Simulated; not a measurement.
# CaO (Fm-3m): Mg_i (void), q = 0

Aim: the structure, spin and electronic states of Mg_i (void) in CaO (Fm-3m) with charge 0. The model is a cell of 54 host atoms with 1 Mg put in.

Program: an electronic-structure code. Level of theory: plane-wave PAW DFT, r2SCAN; relaxation and single points of a defect supercell. Results are calculated unless marked as measured.

### 1. The structure

The cell holds 55 atoms: 27 Ca, 27 O and 1 Mg. Its edges and angles: a = 10.173 Å, b = 10.173 Å, c = 10.173 Å, α = 60.0°, β = 60.0°, γ = 60.0°. It derives from CaO (space group Fm-3m). Nearest the centre at fractional (0.083, 0.750, 0.750): Mg55 at 0.00 Å, O54 at 2.08 Å, Ca17 at 2.08 Å, Ca5 at 2.08 Å, O16 at 2.08 Å, O12 at 2.08 Å, Ca13 at 2.08 Å, Ca35 at 2.08 Å.

The host's dielectric constants go in as inputs: 3.85 for the electrons alone, 16.67 with the ions, computed on the host (DFPT, PBEsol, on the r2SCAN cell), and a cell off the functional's own equilibrium shifts the ionic part.

The cell's shortest repeat is 10.2 Å.

The run is spin-polarised, with the moment locked to 2 μB.

### 2. Geometry, r2SCAN

Each atom starts 0.05 Å or so off its site in a random direction: a symmetric start keeps its symmetry, and would miss off-centre moves and Jahn–Teller distortions. Forces are taken at one point at (¼, ¼, ¼). The moment is locked at 2 μB to get this spin state; other moments, where tried, are runs of their own.

Contents of q0_M2.relax/input.yaml:

```yaml
crystal:
  lattice:
    - [0.0, 7.19307716, 7.19307716]
    - [7.19307716, 0.0, 7.19307716]
    - [7.19307716, 7.19307716, 0.0]
  atoms:
    - { symbol: Ca, position: [0.0, 0.0, 0.0] }
    - { symbol: O, position: [0.16666667, 0.16666667, 0.16666667] }
    - { symbol: Ca, position: [0.0, 0.0, 0.33333333] }
    - { symbol: O, position: [0.16666667, 0.16666667, 0.5] }
    - { symbol: Ca, position: [0.0, 0.0, 0.66666667] }
    - { symbol: O, position: [0.16666667, 0.16666667, 0.83333333] }
    - { symbol: Ca, position: [0.0, 0.33333333, 0.0] }
    - { symbol: O, position: [0.16666667, 0.5, 0.16666667] }
    - { symbol: Ca, position: [0.0, 0.33333333, 0.33333333] }
    - { symbol: O, position: [0.16666667, 0.5, 0.5] }
    - { symbol: Ca, position: [0.0, 0.33333333, 0.66666667] }
    - { symbol: O, position: [0.16666667, 0.5, 0.83333333] }
    - { symbol: Ca, position: [0.0, 0.66666667, 0.0] }
    - { symbol: O, position: [0.16666667, 0.83333333, 0.16666667] }
    - { symbol: Ca, position: [0.0, 0.66666667, 0.33333333] }
    - { symbol: O, position: [0.16666667, 0.83333333, 0.5] }
    - { symbol: Ca, position: [0.0, 0.66666667, 0.66666667] }
    - { symbol: O, position: [0.16666667, 0.83333333, 0.83333333] }
    - { symbol: Ca, position: [0.33333333, 0.0, 0.0] }
    - { symbol: O, position: [0.5, 0.16666667, 0.16666667] }
    - { symbol: Ca, position: [0.33333333, 0.0, 0.33333333] }
    - { symbol: O, position: [0.5, 0.16666667, 0.5] }
    - { symbol: Ca, position: [0.33333333, 0.0, 0.66666667] }
    - { symbol: O, position: [0.5, 0.16666667, 0.83333333] }
    - { symbol: Ca, position: [0.33333333, 0.33333333, 0.0] }
    - { symbol: O, position: [0.5, 0.5, 0.16666667] }
    - { symbol: Ca, position: [0.33333333, 0.33333333, 0.33333333] }
    - { symbol: O, position: [0.5, 0.5, 0.5] }
    - { symbol: Ca, position: [0.33333333, 0.33333333, 0.66666667] }
    - { symbol: O, position: [0.5, 0.5, 0.83333333] }
    - { symbol: Ca, position: [0.33333333, 0.66666667, 0.0] }
    - { symbol: O, position: [0.5, 0.83333333, 0.16666667] }
    - { symbol: Ca, position: [0.33333333, 0.66666667, 0.33333333] }
    - { symbol: O, position: [0.5, 0.83333333, 0.5] }
    - { symbol: Ca, position: [0.33333333, 0.66666667, 0.66666667] }
    - { symbol: O, position: [0.5, 0.83333333, 0.83333333] }
    - { symbol: Ca, position: [0.66666667, 0.0, 0.0] }
    - { symbol: O, position: [0.83333333, 0.16666667, 0.16666667] }
    - { symbol: Ca, position: [0.66666667, 0.0, 0.33333333] }
    - { symbol: O, position: [0.83333333, 0.16666667, 0.5] }
    - { symbol: Ca, position: [0.66666667, 0.0, 0.66666667] }
    - { symbol: O, position: [0.83333333, 0.16666667, 0.83333333] }
    - { symbol: Ca, position: [0.66666667, 0.33333333, 0.0] }
    - { symbol: O, position: [0.83333333, 0.5, 0.16666667] }
    - { symbol: Ca, position: [0.66666667, 0.33333333, 0.33333333] }
    - { symbol: O, position: [0.83333333, 0.5, 0.5] }
    - { symbol: Ca, position: [0.66666667, 0.33333333, 0.66666667] }
    - { symbol: O, position: [0.83333333, 0.5, 0.83333333] }
    - { symbol: Ca, position: [0.66666667, 0.66666667, 0.0] }
    - { symbol: O, position: [0.83333333, 0.83333333, 0.16666667] }
    - { symbol: Ca, position: [0.66666667, 0.66666667, 0.33333333] }
    - { symbol: O, position: [0.83333333, 0.83333333, 0.5] }
    - { symbol: Ca, position: [0.66666667, 0.66666667, 0.66666667] }
    - { symbol: O, position: [0.83333333, 0.83333333, 0.83333333] }
    - { symbol: Mg, position: [0.083333, 0.75, 0.75] }
  host:
    repeats: [3, 3, 3]
    atoms:
      - { symbol: Ca, position: [0.0, 0.0, 0.0] }
      - { symbol: O, position: [0.5, 0.5, 0.5] }
basis:
  ecutwfc: 500
  xc_grid: 2
hamiltonian:
  xc: r2scan
  pseudopotentials: { kind: paw, paw: { folder: soft_1 } }
kpoints:
  mp_grid: { grid: [1, 1, 1], shift: [0.25, 0.25, 0.25] }
magnetization:
  spin_polarized: true
  initial_magnetization: 2
  spin_locking: { lock_magnetization: hard }
scf:
  occupations: { method: fixed }
  max_iter: 80
output:
  forces: true
  charged_corrections:
    epsilon: 3.85
    static_epsilon: 16.67
    defect_position: [0.083333, 0.75, 0.75]
relax:
  f_tol: 0.02
  max_steps: 80
  random_displacement: { amplitude: 0.05, seed: 9988 }
checkpoint:
  write: "../q0_M2.relax.run"
  compress: false
  write_wavefunctions: true
  write_every: 100000
```

Launch:

```bash
$ dft run input.yaml --threads 4 --pin off --max-ram 15073MiB --backend cpu --events-out ev --progress --plain --runs-dir out
```

Numbers of over 12 decimals in the logs are rounded to 6 here.

Output:

```text
[... repeated set-up lines and file paths are left out, and long positions are rounded to six places ...]
Warning: This run holds its total moment fixed (magnetization.spin_locking.lock_magnetization: hard) and mixes its density by anderson or broyden (scf.mixing.algorithm, typed or taken by auto). [...]
Engine: dft, aarch64-unknown-linux-gnu
Pseudopotentials: kind: paw
Pseudopotential: Ca, paw, valence charge 10, recommended cutoff 500 eV (meta_gga), soft_1/Ca.paw
Pseudopotential: O, paw, valence charge 6, recommended cutoff 500 eV (meta_gga), soft_1/O.paw
Pseudopotential: Mg, paw, valence charge 10, recommended cutoff 500 eV (meta_gga), soft_1/Mg.paw
Functional definition: r2SCAN
  parameter k0 = 0.174
  parameter k1 = 0.065
  parameter a1 = 4.9479
  exchange = r2scan_x(k0 = k0, k1 = k1, a1 = a1)
  correlation = r2scan_c
Crystal: 55 atoms, lattice volume = 744.345 Å³
Basis set: ecut = 500 eV, 18883 PW (Γ), exchange–correlation on 150×150×150 points (8 copies of the dense FFT grid, shifted against one another)
Bands: 277, of which v1, the nominal top of the filled ones, is band 221 counted from 1 (220 counted from 0)
Symmetry: 1 space group operations
k-points: 1
Non-local potential: Ca, projectors of the file, l = 0: 3, l = 1: 2, l = 2: 2
Non-local potential: O, projectors of the file, l = 0: 2, l = 1: 2, l = 2: 1
Non-local potential: Mg, projectors of the file, l = 0: 3, l = 1: 2, l = 2: 1
PAW form: soft (Blöchl's): semilocal exchange-correlation on the pseudo side does not see the compensation charge
PAW frozen core: Ca, regenerated for the run's functional (the file was generated under x = pbe(κ = 0.804, μ = 0.219515), c = pbe(β = 0.066725))
PAW frozen core: O, regenerated for the run's functional (the file was generated under x = pbe(κ = 0.804, μ = 0.219515), c = pbe(β = 0.066725))
PAW frozen core: Mg, regenerated for the run's functional (the file was generated under x = pbe(κ = 0.804, μ = 0.219515), c = pbe(β = 0.066725))
PAW one-centre angular grid: Ca, 302 points (default); XC on 160 Gauss nodes
PAW one-centre angular grid: O, 302 points (default); XC on 160 Gauss nodes
PAW one-centre angular grid: Mg, 302 points (default); XC on 224 Gauss nodes
Initial density: superposition of atomic densities (chi_scale 0.1, normalization cell, long waves kept (reshape's long-wave potential 0.18 eV rms))
Starting moments: Σ|m| = 2 μB on 55 of 55 sites
Initial wavefunctions: pseudopotential atomic-orbital guess
Functional: x = r2scan, c = r2scan; τ floored in thin density (d = 2e-4 eV/Å³)
SCF iter   1: F=—  HF=-66559.228734 eV  |F-HF|=—  |Δ(HF+E_count)|=         —  Δρ=4.77e-2 (↑4.77e-2 ↓4.63e-2)  dr2=6.13e1  dr2_τ=3.77e-1  dr2_m=7.44e-2  M=2.000 μB ∫|m|=2.012 μB  β_m=1.20  ethr=3.10e-3  ⟨swp⟩=9.0  Hψ=2269  notcnv=0  defer=105
preconditioner: auto → Resta (q_TF=auto, 2.501 Å⁻¹)  ε∞=3.1  [insulator: Δε(μ)=0.037 eV  Ē_g=18.066 eV  n_scr=180 (ndim 8)  ℏωp=26.5 eV  f_vac=0.000  ε∞_Penn≈3.1]
spin=Collinear: Resta preconditioning applied to the charge; magnetization (m = ρ↑ − ρ↓) channel mixes plain (no charge-response kernel on spin).
SCF iter   2: F=—  HF=-66551.963987 eV  |F-HF|=—  |Δ(HF+E_count)|=    7.26e0  Δρ=1.91e-2 (↑1.91e-2 ↓1.90e-2)  dr2=1.16e1  dr2_τ=2.47e-1  dr2_m=7.80e-3  M=2.000 μB ∫|m|=2.045 μB  β_m=1.20  ethr=3.10e-3  ⟨swp⟩=4.5  Hψ=1135  notcnv=0  defer=104  κ⁻¹=1.0e0(r=1)
SCF iter   3: F=—  HF=-66551.637700 eV  |F-HF|=—  |Δ(HF+E_count)|=   3.26e-1  Δρ=1.20e-2 (↑1.19e-2 ↓1.20e-2)  dr2=4.73e0  dr2_τ=5.01e-2  dr2_m=7.07e-4  M=2.000 μB ∫|m|=2.069 μB  β_m=1.20  ethr=2.63e-3  ⟨swp⟩=3.5  Hψ=918  notcnv=0  defer=103  κ⁻¹=3.3e-2(r=2)
SCF iter   4: F=—  HF=-66552.872911 eV  |F-HF|=—  |Δ(HF+E_count)|=    1.24e0  Δρ=4.97e-3 (↑4.91e-3 ↓4.97e-3)  dr2=6.69e-1  dr2_τ=9.61e-3  dr2_m=1.02e-3  M=2.000 μB ∫|m|=2.121 μB  β_m=1.20  ethr=1.07e-3  ⟨swp⟩=3.5  Hψ=922  notcnv=0  defer=106  κ⁻¹=7.1e-3(r=3)
SCF iter   5: F=—  HF=-66553.065213 eV  |F-HF|=—  |Δ(HF+E_count)|=   1.92e-1  Δρ=2.89e-3 (↑2.89e-3 ↓2.82e-3)  dr2=1.44e-1  dr2_τ=3.59e-3  dr2_m=3.29e-4  M=2.000 μB ∫|m|=2.160 μB  β_m=1.20  ethr=1.51e-4  ⟨swp⟩=4.0  Hψ=900  notcnv=0  defer=108  κ⁻¹=1.1e-3(r=4)
SCF iter   6: F=—  HF=-66553.104106 eV  |F-HF|=—  |Δ(HF+E_count)|=   3.89e-2  Δρ=1.07e-3 (↑9.70e-4 ↓1.07e-3)  dr2=2.32e-2  dr2_τ=3.82e-4  dr2_m=1.87e-4  M=2.000 μB ∫|m|=2.167 μB  β_m=1.20  ethr=3.25e-5  ⟨swp⟩=4.0  Hψ=879  notcnv=0  defer=108  κ⁻¹=1.7e-4(r=5)
SCF iter   7: F=—  HF=-66553.110056 eV  |F-HF|=—  |Δ(HF+E_count)|=   5.95e-3  Δρ=4.02e-4 (↑4.02e-4 ↓3.84e-4)  dr2=3.53e-3  dr2_τ=8.17e-5  dr2_m=9.15e-5  M=2.000 μB ∫|m|=2.160 μB  β_m=1.20  ethr=5.24e-6  ⟨swp⟩=4.0  Hψ=835  notcnv=0  defer=108  κ⁻¹=1.0e-4(r=6)
SCF iter   8: F=—  HF=-66553.113614 eV  |F-HF|=—  |Δ(HF+E_count)|=   3.56e-3  Δρ=2.06e-4 (↑1.94e-4 ↓2.06e-4)  dr2=9.46e-4  dr2_τ=2.42e-5  dr2_m=7.10e-6  M=2.000 μB ∫|m|=2.158 μB  β_m=1.20  ethr=7.99e-7  ⟨swp⟩=2.5  Hψ=945  notcnv=0  defer=108  κ⁻¹=1.0e-5(r=7)
SCF iter   9: F=—  HF=-66553.114143 eV  |F-HF|=—  |Δ(HF+E_count)|=   5.29e-4  Δρ=1.12e-4 (↑1.12e-4 ↓1.12e-4)  dr2=2.13e-4  dr2_τ=8.92e-6  dr2_m=6.89e-6  M=2.000 μB ∫|m|=2.158 μB  β_m=1.20  ethr=2.14e-7  ⟨swp⟩=3.5  Hψ=900  notcnv=0  defer=108  κ⁻¹=4.0e-6(r=8)
SCF iter  10: F=—  HF=-66553.114267 eV  |F-HF|=—  |Δ(HF+E_count)|=   1.24e-4  Δρ=6.78e-5 (↑6.78e-5 ↓6.64e-5)  dr2=8.27e-5  dr2_τ=2.61e-6  dr2_m=6.69e-7  M=2.000 μB ∫|m|=2.156 μB  β_m=1.20  ethr=4.83e-8  ⟨swp⟩=3.0  Hψ=837  notcnv=0  defer=108  κ⁻¹=3.5e-6(r=8)
SCF iter  11: F=—  HF=-66553.114303 eV  |F-HF|=—  |Δ(HF+E_count)|=   3.64e-5  Δρ=3.55e-5 (↑3.55e-5 ↓3.49e-5)  dr2=1.87e-5  dr2_τ=7.36e-7  dr2_m=4.31e-7  M=2.000 μB ∫|m|=2.155 μB  β_m=1.20  ethr=1.87e-8  ⟨swp⟩=2.5  Hψ=883  notcnv=0  defer=108  κ⁻¹=2.9e-6(r=8)
SCF iter  12: F=—  HF=-66553.114319 eV  |F-HF|=—  |Δ(HF+E_count)|=   1.55e-5  Δρ=8.79e-6 (↑8.79e-6 ↓8.03e-6)  dr2=2.51e-6  dr2_τ=3.66e-8  dr2_m=1.32e-7  M=2.000 μB ∫|m|=2.155 μB  β_m=1.20  ethr=2.26e-9  ⟨swp⟩=5.0  Hψ=1453  notcnv=0  κ⁻¹=6.7e-6(r=8)
SCF iter  13: F=-66553.114319 eV  HF=-66553.114319 eV  |F-HF|=3.67e-7  |Δ(HF+E_count)|=   2.21e-7  Δρ=4.86e-6 (↑4.86e-6 ↓4.07e-6)  dr2=4.09e-7  dr2_τ=1.05e-8  dr2_m=2.16e-8  M=2.000 μB ∫|m|=2.154 μB  ethr=5.68e-10  ⟨swp⟩=4.0  Hψ=1345  notcnv=0
SCF 1 converged in 13 iterations: F = -66553.114319 eV  dr2 = 4.09e-7
  greatest PAW one-centre occupation: 1.000 electrons in one spin orbital (limit 2), on the Mg atom at site 54 (counted from 0), in its partial waves of l = 0
[...]
relax step   6: F+E_penalty+E_count = -66559.52390469 eV  Δ(F+E_penalty+E_count) = -2.879e-2 eV  max|allowed force component| = 4.751e-2 eV/Å  Δτ_max = 0.0266 Å  (11 SCF iters, accepted)
relax step   7: F+E_penalty+E_count = -66559.52493116 eV  Δ(F+E_penalty+E_count) = -1.026e-3 eV  max|allowed force component| = 3.009e-2 eV/Å  Δτ_max = 0.0061 Å  (8 SCF iters, accepted)
relax step   8: F+E_penalty+E_count = -66559.52407066 eV  Δ(F+E_penalty+E_count) = +8.605e-4 eV  max|allowed force component| = 4.807e-2 eV/Å  Δτ_max = 0.0090 Å  (9 SCF iters, rejected (line search))
SCF iter   1: F=—  HF=-66559.521792 eV  |F-HF|=—  |Δ(HF+E_count)|=         —  Δρ=2.21e-4 (↑2.21e-4 ↓2.05e-4)  dr2=1.35e-3  dr2_τ=2.89e-3  dr2_m=9.31e-6  M=2.000 μB ∫|m|=2.243 μB  β_m=1.20  ethr=2.65e-6  ⟨swp⟩=5.0  Hψ=1206  notcnv=0  defer=107
SCF iter   2: F=—  HF=-66559.523903 eV  |F-HF|=—  |Δ(HF+E_count)|=   2.11e-3  Δρ=1.32e-4 (↑1.32e-4 ↓1.31e-4)  dr2=5.62e-4  dr2_τ=8.19e-6  dr2_m=4.42e-7  M=2.000 μB ∫|m|=2.243 μB  β_m=1.20  ethr=3.07e-7  ⟨swp⟩=2.0  Hψ=1030  notcnv=0  defer=108  κ⁻¹=1.0e0(r=1)
SCF iter   3: F=—  HF=-66559.523799 eV  |F-HF|=—  |Δ(HF+E_count)|=   1.04e-4  Δρ=7.09e-5 (↑6.98e-5 ↓7.09e-5)  dr2=1.35e-4  dr2_τ=2.42e-6  dr2_m=1.16e-7  M=2.000 μB ∫|m|=2.243 μB  β_m=1.20  ethr=1.27e-7  ⟨swp⟩=2.0  Hψ=761  notcnv=0  defer=104  κ⁻¹=5.0e-2(r=2)
SCF iter   4: F=—  HF=-66559.523795 eV  |F-HF|=—  |Δ(HF+E_count)|=   4.06e-6  Δρ=2.84e-5 (↑2.75e-5 ↓2.84e-5)  dr2=1.57e-5  dr2_τ=4.12e-7  dr2_m=5.22e-8  M=2.000 μB ∫|m|=2.243 μB  β_m=1.20  ethr=3.06e-8  ⟨swp⟩=2.0  Hψ=864  notcnv=0  defer=98  κ⁻¹=1.8e-3(r=3)
SCF iter   5: F=—  HF=-66559.525242 eV  |F-HF|=—  |Δ(HF+E_count)|=   1.45e-3  Δρ=1.25e-5 (↑1.25e-5 ↓1.25e-5)  dr2=3.75e-6  dr2_τ=8.49e-8  dr2_m=2.05e-8  M=2.000 μB ∫|m|=2.243 μB  β_m=1.20  ethr=3.55e-9  ⟨swp⟩=2.0  Hψ=733  notcnv=0  defer=98  κ⁻¹=4.1e-4(r=4)
SCF iter   6: F=—  HF=-66559.525243 eV  |F-HF|=—  |Δ(HF+E_count)|=   6.20e-7  Δρ=4.30e-6 (↑3.92e-6 ↓4.30e-6)  dr2=4.27e-7  dr2_τ=9.20e-9  dr2_m=1.32e-8  M=2.000 μB ∫|m|=2.243 μB  β_m=1.20  ethr=8.48e-10  ⟨swp⟩=2.0  Hψ=741  notcnv=0  defer=98  κ⁻¹=1.0e-4(r=5)
SCF iter   7: F=—  HF=-66559.525243 eV  |F-HF|=—  |Δ(HF+E_count)|=   1.27e-7  Δρ=2.69e-6 (↑2.69e-6 ↓2.57e-6)  dr2=1.51e-7  dr2_τ=3.45e-9  dr2_m=6.47e-10  M=2.000 μB ∫|m|=2.243 μB  β_m=1.20  ethr=2.26e-11  ⟨swp⟩=3.0  Hψ=1446  notcnv=0  κ⁻¹=1.5e-5(r=6)
SCF iter   8: F=-66559.525243 eV  HF=-66559.525243 eV  |F-HF|=7.13e-9  |Δ(HF+E_count)|=   3.96e-8  Δρ=1.22e-6 (↑1.17e-6 ↓1.22e-6)  dr2=1.82e-8  dr2_τ=6.99e-10  dr2_m=4.41e-10  M=2.000 μB ∫|m|=2.243 μB  ethr=2.26e-11  ⟨swp⟩=3.0  Hψ=1444  notcnv=0
SCF 9 converged in 8 iterations: F = -66559.525243 eV  dr2 = 1.82e-8
relax step   9: F+E_penalty+E_count = -66559.52524284 eV  Δ(F+E_penalty+E_count) = -3.117e-4 eV  max|allowed force component| = 1.144e-2 eV/Å  Δτ_max = 0.0030 Å  (8 SCF iters, accepted)
NSCF: frozen V_eff on 1 k-points
the band table was solved once a step of the walk had ended and its energy, with any forces and stress, was formed, with the checks that follow a solve (2478 applications of the Hamiltonian). They found nothing against the state; [...]
iter 1 solved again at ethr=4.12e-12 eV; its pass at ethr=3.10e-3 eV (dr2=1.82e-8 eV) is discarded
SCF iter   1: F=—  HF=-66559.525243 eV  |F-HF|=—  |Δ(HF+E_count)|=         —  Δρ=1.22e-6 (↑1.17e-6 ↓1.22e-6)  dr2=1.82e-8  dr2_τ=6.99e-10  dr2_m=4.40e-10  M=2.000 μB ∫|m|=2.243 μB  β_m=1.20  ethr=4.12e-12  ⟨swp⟩=2.0  Hψ=1960  notcnv=0
SCF iter   2: F=-66559.525243 eV  HF=-66559.525243 eV  |F-HF|=4.80e-9  |Δ(HF+E_count)|=   4.55e-9  Δρ=8.48e-7 (↑8.45e-7 ↓8.48e-7)  dr2=9.45e-9  dr2_τ=3.63e-10  dr2_m=2.31e-11  M=2.000 μB ∫|m|=2.243 μB  ethr=4.12e-12  ⟨swp⟩=2.0  Hψ=1004  notcnv=0
SCF 10 converged in 2 iterations: F = -66559.525243 eV  dr2 = 9.45e-9
NSCF: frozen V_eff on 1 k-points
the band table was solved once a step of the walk had ended and its energy, with any forces and stress, was formed, with the checks that follow a solve (1766 applications of the Hamiltonian). They found nothing against the state; [...]
SCF converged after 2 iterations
Stability not checked: this state was not tested for a lower state beside it, because the mixer in use, unlike msr1, does not test its closes by its own steps (another_mixer; see scf.mixing.algorithm and scf.lower_state_search)
Magnetization: 2.0000 μB (222.0000 up, 220.0000 down)
Absolute magnetization: 2.2448 μB (∫|ρ↑−ρ↓|, with the PAW one-centre terms)
Spin contamination: 0.0010 ħ² per cell (⟨S²⟩ above its minimum at these occupations)
Per-site moments (μB) at R_I (Å): [(0.023389, 0.977422), (-0.00220279, 0.986037), (0.026368, 0.978969), [... 52 left out ...]
Free energy (F): -66559.525243 eV
Harris-Foulkes:  -66559.525243 eV  (|F-HF|=4.80e-9)
Internal energy: -66559.525243 eV  (E = F + TS)
E sigma→0 (E₀):  -66559.525243 eV
Fermi energy:    12.211168 (↑ 12.211168, ↓ 7.485365) eV
--- Per-component energies (eV) ---
  E_band       = -3272.922294
  E_kinetic    = 11624.080029
  E_local      = -25690.601899  (includes V_loc(G=0)·N_el)
  E_nonlocal   = 4012.360850
  E_hartree    = 8598.750050
  E_xc         = -5436.754935
  E_vxc        = -7741.914354  (∫ρ·V_xc dr)
  E_paw        = -28271.477525  (= ΣΔE_a)
  E_vpaw       = -3149.224318  (= ΣTr[D̂ρ^β])
  E_aug_tail   = 0.007122  (compensation charges beyond the density's cutoff)
  E_vtau       = 474.870482  (kinetic-family band-sum trace: ∫τ·v_τ [+ j·A + Jᵃ·Aᵃ] dr)
  E_ewald      = -31389.042348
  E_core_change = -6.846588  (= ΣΔE_core)
  E_smearing   = -0.000000  (= −TS)
  E_closure    = 0.000000  (closes the sum)
  Σ components = -66559.525243   (vs F -66559.525243, Δ=0.00e0)
--- Forces (eV/Å), atoms counted from 1 ---
  atom   1  Ca    -0.00026666     0.00144930    -0.00229375
  atom   2  O     -0.00018957    -0.00230364     0.00050281
  [... 2 atoms left out ...]
  atom   5  Ca     0.00191742    -0.00537951    -0.00036910
  [... 6 atoms left out ...]
  atom  12  O     -0.00167060     0.00231343    -0.00114584
  atom  13  Ca    -0.00162603    -0.00005423    -0.00530826
  [... 2 atoms left out ...]
  atom  16  O      0.00076755    -0.00220908    -0.00131460
  atom  17  Ca     0.00242751     0.00172535    -0.00044779
  atom  18  O     -0.00350321    -0.00166374    -0.00311794
  [... 16 atoms left out ...]
  atom  35  Ca    -0.00291765     0.00466121    -0.00326114
  [... 12 atoms left out ...]
  atom  48  O      0.00194586     0.00268685     0.00035083
  [... 5 atoms left out ...]
  atom  54  O     -0.00083348    -0.00110817    -0.00073415
  atom  55  Mg     0.00804662    -0.00347786     0.01057673
  max |Σ_I F_I| component: 4.83e-2 eV/Å
--- Band table (eV) ---
  k-point 0 ↑: bands = ["-68.4512", "-33.5999", "-33.5991", "-33.5936", [... 269 left out ...] "15.9852", "16.0831", "16.0834", "16.1294"]
  k-point 0 ↓: bands = ["-68.4491", "-33.5958", "-33.5950", "-33.5915", [... 269 left out ...] "16.0648", "16.1590", "16.1592", "16.1817"]
--- Relaxed structure (9 steps of the walk, 7 accepted, 0 SCFs on fresh bases) ---
  F+E_penalty+E_count = -66559.52524284 eV   max|allowed force component| = 1.144e-2 eV/Å
  atoms:
    - { symbol: Ca, position: [-0.002363, 0.001169, 0.001704] }
    - { symbol: O, position: [0.166220, 0.166329, 0.167025] }
    [... 2 atoms left out ...]
    - { symbol: Ca, position: [-0.016209, 0.045167, 0.651202] }
    [... 6 atoms left out ...]
    - { symbol: O, position: [0.160137, 0.517945, 0.827639] }
    - { symbol: Ca, position: [-0.016362, 0.650625, 0.046007] }
    [... 2 atoms left out ...]
    - { symbol: O, position: [0.160196, 0.826860, 0.518799] }
    - { symbol: Ca, position: [-0.014925, 0.651961, 0.652432] }
    - { symbol: O, position: [0.160783, 0.827682, 0.828294] }
    [... 16 atoms left out ...]
    - { symbol: Ca, position: [0.378483, 0.650677, 0.651003] }
    [... 12 atoms left out ...]
    - { symbol: O, position: [0.831239, 0.498137, 0.834074] }
    [... 5 atoms left out ...]
    - { symbol: O, position: [0.851251, 0.826944, 0.827645] }
    - { symbol: Mg, position: [0.083594, 0.750169, 0.751180] }
```

Run time: 6.2 min. Hardware: 4 threads of Arm Neoverse V1, shared host; peak memory 3.3 GiB; 25 min of CPU time.

(Continued in part 2 of 2.)

[Logs are printed without paths, hosts, clocks, repeated set-up lines and the standing remarks that a program may print on its own settings, such as how far it seeks lower states.]

[Hosts, paths, dates, database ids (printed as entryN), source tags and the programs' standing remarks are cut or masked in the printed files.]

[A defect's name tells the site on which it was built; relaxed atoms can leave that site.]

[For some hosts the program warned that the k-mesh of the response run may be too coarse for force constants and the static dielectric constant; such warnings are not shown here.]
